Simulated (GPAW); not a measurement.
Entries from a set of simulations; values are calculated unless marked as measured.

### LiCl (Fm-3m): one start, several treatments of the self-energy

Symmetry: Fm-3m, No. 225, cubic system. Conventional cell: a = 5.130 Å, b = 5.130 Å, c = 5.130 Å, α = 90.00°, β = 90.00°, γ = 90.00°. Nearest to Li lie 6 Cl at 2.56 Å. Nearest to Cl lie 6 Li at 2.56 Å. Farther neighbours and most contacts between anions are not listed.

```
Li Cl
1.0
     0.00000    2.56477    2.56477
     2.56477    0.00000    2.56477
     2.56477    2.56477    0.00000
Li Cl
1 1
Direct
  0.00000 0.00000 0.00000
  0.50000 0.50000 0.50000
```

```
method                         : DFT, LDA, plane waves, PAW (and 1 further level or step)
program                        : GPAW 26.7.0
settings of one run            : cutoff 600 eV, GPAW PAW setups 1.2.1 data release, 6×6×6 k-mesh, nbands 117
cost                           : 3 runs, 3.3 min in all on 4 MPI ranks of Arm Neoverse V1, shared host (the runs of this entry)
notes                          : The database entry behind the starting cell differs from later determinations by our own check (0.1 to 0.3 % short, probably kX units). The cell and positions come from the Crystallography Open Database and are kept as given unless a step says otherwise. Bands and cutoff are finite, so the gap is not at the basis limit. The miss can reach some tenths of an eV and take either sign; the mesh is an error of its own.
G0W0, Godby-Needs plasmon pole : 8.663 eV
G0W0 with rALDA vertex         : 8.658 eV
known limits                   : not at the basis limit
```

G0W0 with rALDA vertex: −0.005 eV against G0W0, Godby-Needs plasmon pole, at other bands or cutoff, so not like for like. With the rALDA kernel as a vertex the gap is 8.43 eV (in the polarisability), 8.95 eV (in the self-energy) and 8.73 eV (in both), against 8.66 eV without.

[Paths, hosts, dates, memory and timing lines, banners, echoed tables and standing remarks are left out of the program output.]

[Logs are printed without paths, hosts, clocks, repeated set-up lines and the standing remarks that a program may print on its own settings, such as how far it seeks lower states.]

[Runs of the session that timed out or met a known fault of the program may be left out.]

[Hosts, paths, dates, database ids (printed as entryN), source tags and the programs' standing remarks are cut or masked in the printed files.]
